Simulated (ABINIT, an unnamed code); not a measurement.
# Quasiparticle gap of LiBr (Fm-3m) in ABINIT, part 3 of 3

How does a plane-wave GW calculation on LiBr (Fm-3m) run from the first input to the gap?

ABINIT 10.8.3.22 (patched build); PBE and many-body steps on it, plane waves. Known limits of the many-body steps: not at the basis limit; no spin-orbit coupling; coarse k mesh.

So far. Step 4 (Empty states on the mesh, 4×4×4 mesh, 46 bands): On this mesh the gap is 4.938 eV. Step 5 (Screening, 4×4×4 mesh, 42 bands, screening to 119.7 eV): Local fields lower ε∞ by 16 %. On a Γ-centred mesh this coarse the value itself is usually too large, while a short band sum pulls it down.

## 6. Self-energy, 4×4×4 mesh, 42 bands, screening to 119.7 eV

The self-energy is evaluated for the states that the input lists, and the levels follow from it, in one-shot runs by the linearised quasiparticle equation.

This step: G0W0 on PBE, plane waves, norm-conserving pseudopotentials.

run.abi reads:

```
acell 3*1.0 Angstrom
rprim 
  0.000000000000 2.750650000000 2.750650000000
  2.750650000000 0.000000000000 2.750650000000
  2.750650000000 2.750650000000 0.000000000000
ntypat 2
znucl 3 35
natom 2
typat 1 2
xred 
  0.000000000000 0.000000000000 0.000000000000
  0.500000000000 0.500000000000 0.500000000000
pp_dirpath "pseudos"
pseudos "Li.upf, Br.upf"
ecut 33
ngkpt 4 4 4
nshiftk 1
shiftk 0 0 0
kptopt 1
chksymbreak 0
istwfk *1
occopt 1
irdwfk 1
optdriver 4
nband 42
gwcalctyp 0
ecutsigx 33
symsigma 1
nkptgw 1
kptgw 
  0.0000000000 0.0000000000 0.0000000000
bdgw 
  3 9
ecuteps 4.4
irdscr 1
ppmodel 1
indata_prefix "in"
outdata_prefix "out"
tmpdata_prefix "tmp"
```

Command:

```
abinit run.abi > log
```

Numbers of over 12 decimals in the logs are rounded to 6 here.

The program printed:

```text
.Version 10.8.3.22 of ABINIT. v10.8.2 released Aug 2026.

 Symmetries : space group Fm -3 m (#225); Bravais cF (face-center cubic)
[... echo of the input left out ...]
== DATASET  1 ==================================================================
-   mpi_nproc: 1, omp_nthreads: -1 (-1 if OMP is not activated)

--- !DatasetInfo
iteration_state: {dtset: 1, }
dimensions: {natom: 2, nkpt: 8, mband: 42, nsppol: 1, nspinor: 1, nspden: 1, mpw: 2637, }
cutoff_energies: {ecut:  33.0, pawecutdg:  -1.0, }
electrons: {nelect:   1.00000000E+01, charge:   0.00000000E+00, occopt:   1.00000000E+00, tsmear:   1.00000000E-02, }

 SIGMA: Calculation of the GW corrections

 Based on a program developped by R.W. Godby, V. Olevano, G. Onida, and L. Reining.
 Incorporated in ABINIT by V. Olevano, G.-M. Rignanese, and M. Torrent.
.Using double precision arithmetic ; gwpc =  8

[... cell and pseudopotentials left out ...]
--------------------------------------------------------------------------------

 ==== K-mesh for the wavefunctions ====
 Number of points in the irreducible wedge :     8
[... list of points left out ...]
 Together with 48 symmetry operations and time-reversal symmetry
 yields    64 points in the full Brillouin Zone.

 ==== Q-mesh for screening function ====
 Number of points in the irreducible wedge :     8
[... list of points left out ...]
 Together with 48 symmetry operations and time-reversal symmetry
 yields    64 points in the full Brillouin Zone.

 vcoul_init : cutoff-mode = AUXILIARY_FUNCTION
 q-points for optical limit:   1
     1)      0.000010    0.000020    0.000030
 setmesh: FFT mesh size selected  =    40x   40x   40
          total number of points  =        64000

 Number of electrons calculated from density =   10.0000; Expected =   10.0000
 average of density, n =  0.035601
 r_s =    1.8857
 omega_plasma =   18.2008 [eV]

 === KS Band Gaps ===
  >>>> For spin  1
   Minimum direct gap =   4.9381 [eV], located at k-point      :   0.0000  0.0000  0.0000
   Fundamental gap    =   4.9381 [eV], Top of valence bands at :   0.0000  0.0000  0.0000
                                       Bottom of conduction at :   0.0000  0.0000  0.0000
 SIGMA fundamental parameters:
 PLASMON POLE MODEL  1
 number of plane-waves for SigmaX                 2637
 number of plane-waves for SigmaC and W            137
 number of plane-waves for wavefunctions          2637
 number of bands                                    42
 number of independent spin polarizations            1
 number of spinorial components                      1
 number of k-points in IBZ                           8
 number of q-points in IBZ                           8
 number of symmetry operations                      48
 number of k-points in BZ                           64
 number of q-points in BZ                           64
 number of frequencies for dSigma/dE                 9
 frequency step for dSigma/dE [eV]                0.25
 number of omega for Sigma on real axis              0
 max omega for Sigma on real axis  [eV]           0.00
 zcut for avoiding poles [eV]                     0.10

 EPSILON^-1 parameters (SCR file):
 dimension of the eps^-1 matrix on file            137
 dimension of the eps^-1 matrix used               137
 number of plane-waves for wavefunctions          2637
 number of bands                                    42
 number of q-points in IBZ                           8
 number of frequencies                               2
 number of real frequencies                          1
 number of imag frequencies                          1

 matrix elements of self-energy operator (all in [eV])

 Perturbative Calculation

--- !SelfEnergy_ee
iteration_state: {dtset: 1, }
kpoint     : [   0.000,    0.000,    0.000, ]
spin       : 1
KS_gap     :    4.938
QP_gap     :    6.896
Delta_QP_KS:    1.958
data: !SigmaeeData |
     Band     E0 <VxcDFT>   SigX SigC(E0)      Z dSigC/dE  Sig(E)    E-E0       E
        3   0.621 -13.199 -16.749   2.187   0.810  -0.235 -14.303  -1.104  -0.483
        4   0.621 -13.199 -16.749   2.187   0.810  -0.235 -14.303  -1.104  -0.483
        5   0.621 -13.199 -16.749   2.187   0.810  -0.235 -14.303  -1.104  -0.483
        6   5.559  -8.498  -4.276  -3.208   0.842  -0.188  -7.644   0.854   6.413
        7  11.140  -8.410  -3.721  -3.418   0.836  -0.196  -7.348   1.062  12.202
        8  11.140  -8.410  -3.721  -3.418   0.836  -0.196  -7.348   1.062  12.202
        9  11.140  -8.410  -3.721  -3.418   0.836  -0.196  -7.348   1.062  12.202

== END DATASET(S) ==============================================================
================================================================================

 -outvars: echo values of variables after computation  --------
           etotal      0.0000000000E+00
            nband          42
             nkpt           8
          spgroup         225
 [... the other variables as echoed above ...]

 Calculation completed.
```

This step gave:

| Property | Result |
| --- | --- |
| G0W0 gap on the points computed | 6.896 eV |
| starting gap on the mesh | 4.938 eV |
| k of the valence top | 0, 0, 0 |
| k of the conduction bottom | 0, 0, 0 |
| Z at the valence top | 0.81 |
| Z at the conduction bottom | 0.842 |
| least direct G0W0 gap on the computed points | 6.896 eV |

The gap on the mesh goes from 4.94 eV to 6.90 eV, a correction of +1.96 eV.

Limits: finite bands, cutoff and mesh; no spin-orbit coupling; coarse k mesh. v1 is the top filled band, c1 the lowest empty one. The levels before and after the correction (eV, zero at the valence-band top of each column):

```
           conduction bottom  valence top
Kohn-Sham               4.94         0.00
     G0W0               6.90         0.00
```

```
             level  energy (eV)
Kohn-Sham  Γ v3-v1        0.000
Kohn-Sham     Γ c1        4.938
Kohn-Sham  Γ c2-c4       10.519
     G0W0  Γ v3-v1        0.000
     G0W0     Γ c1        6.896
     G0W0  Γ c2-c4       12.685
```

## 8. Summary of results

| Item | Value |
| --- | --- |
| PBE gap | 4.93 eV, indirect (only 5 meV under the direct gap) |
| G0W0 gap on the mesh | 6.90 eV |
| GW settings | 4×4×4 mesh, 42 bands, screening to 119.7 eV, Godby-Needs plasmon pole |
| known limits | not at the basis limit; no spin-orbit coupling; coarse k mesh |

What this shows: G0W0 moves the gap on the mesh from 4.94 eV to 6.90 eV (+1.96 eV), with Z of 0.81 and 0.84 at the edges. Local fields lower the RPA ε∞ on this mesh from 3.93 to 3.32; a Γ-centred mesh this coarse tends to raise both, most where the direct gap is narrow, while a short band sum lowers them. Only 1 of the mesh's irreducible points was corrected, so a valley elsewhere could overtake. Bands and cutoff are finite, so the gap is not at the basis limit. The miss can reach some tenths of an eV and take either sign; the mesh is an error of its own. In the G0W0 run levels were corrected at 1 k point alone, so a gap called «on the mesh» is the least over those, and an edge elsewhere would be missed. The 4×4×4 mesh is coarse for this cell, which bears on the long-range parts of exchange and screening. The many-body steps are scalar-relativistic: spin-orbit coupling is not in them.

[Paths, hosts, dates, memory and timing lines, banners, echoed tables and standing remarks are left out of the program output.]

[Logs are printed without paths, hosts, clocks, repeated set-up lines and the standing remarks that a program may print on its own settings, such as how far it seeks lower states.]

[Runs of the session that timed out or met a known fault of the program may be left out.]

[Hosts, paths, dates, database ids (printed as entryN), source tags and the programs' standing remarks are cut or masked in the printed files.]

[G0W0 gaps are taken among the corrected bands and points alone; a level outside them can change the order at an edge.]

[Where the unnamed code stands beside ABINIT at settings called matched, ABINIT's density can come from a denser mesh and the files from another edition; pairs whose starting gaps differed by over 0.03 eV were left out, so agreement reads better than it is.]
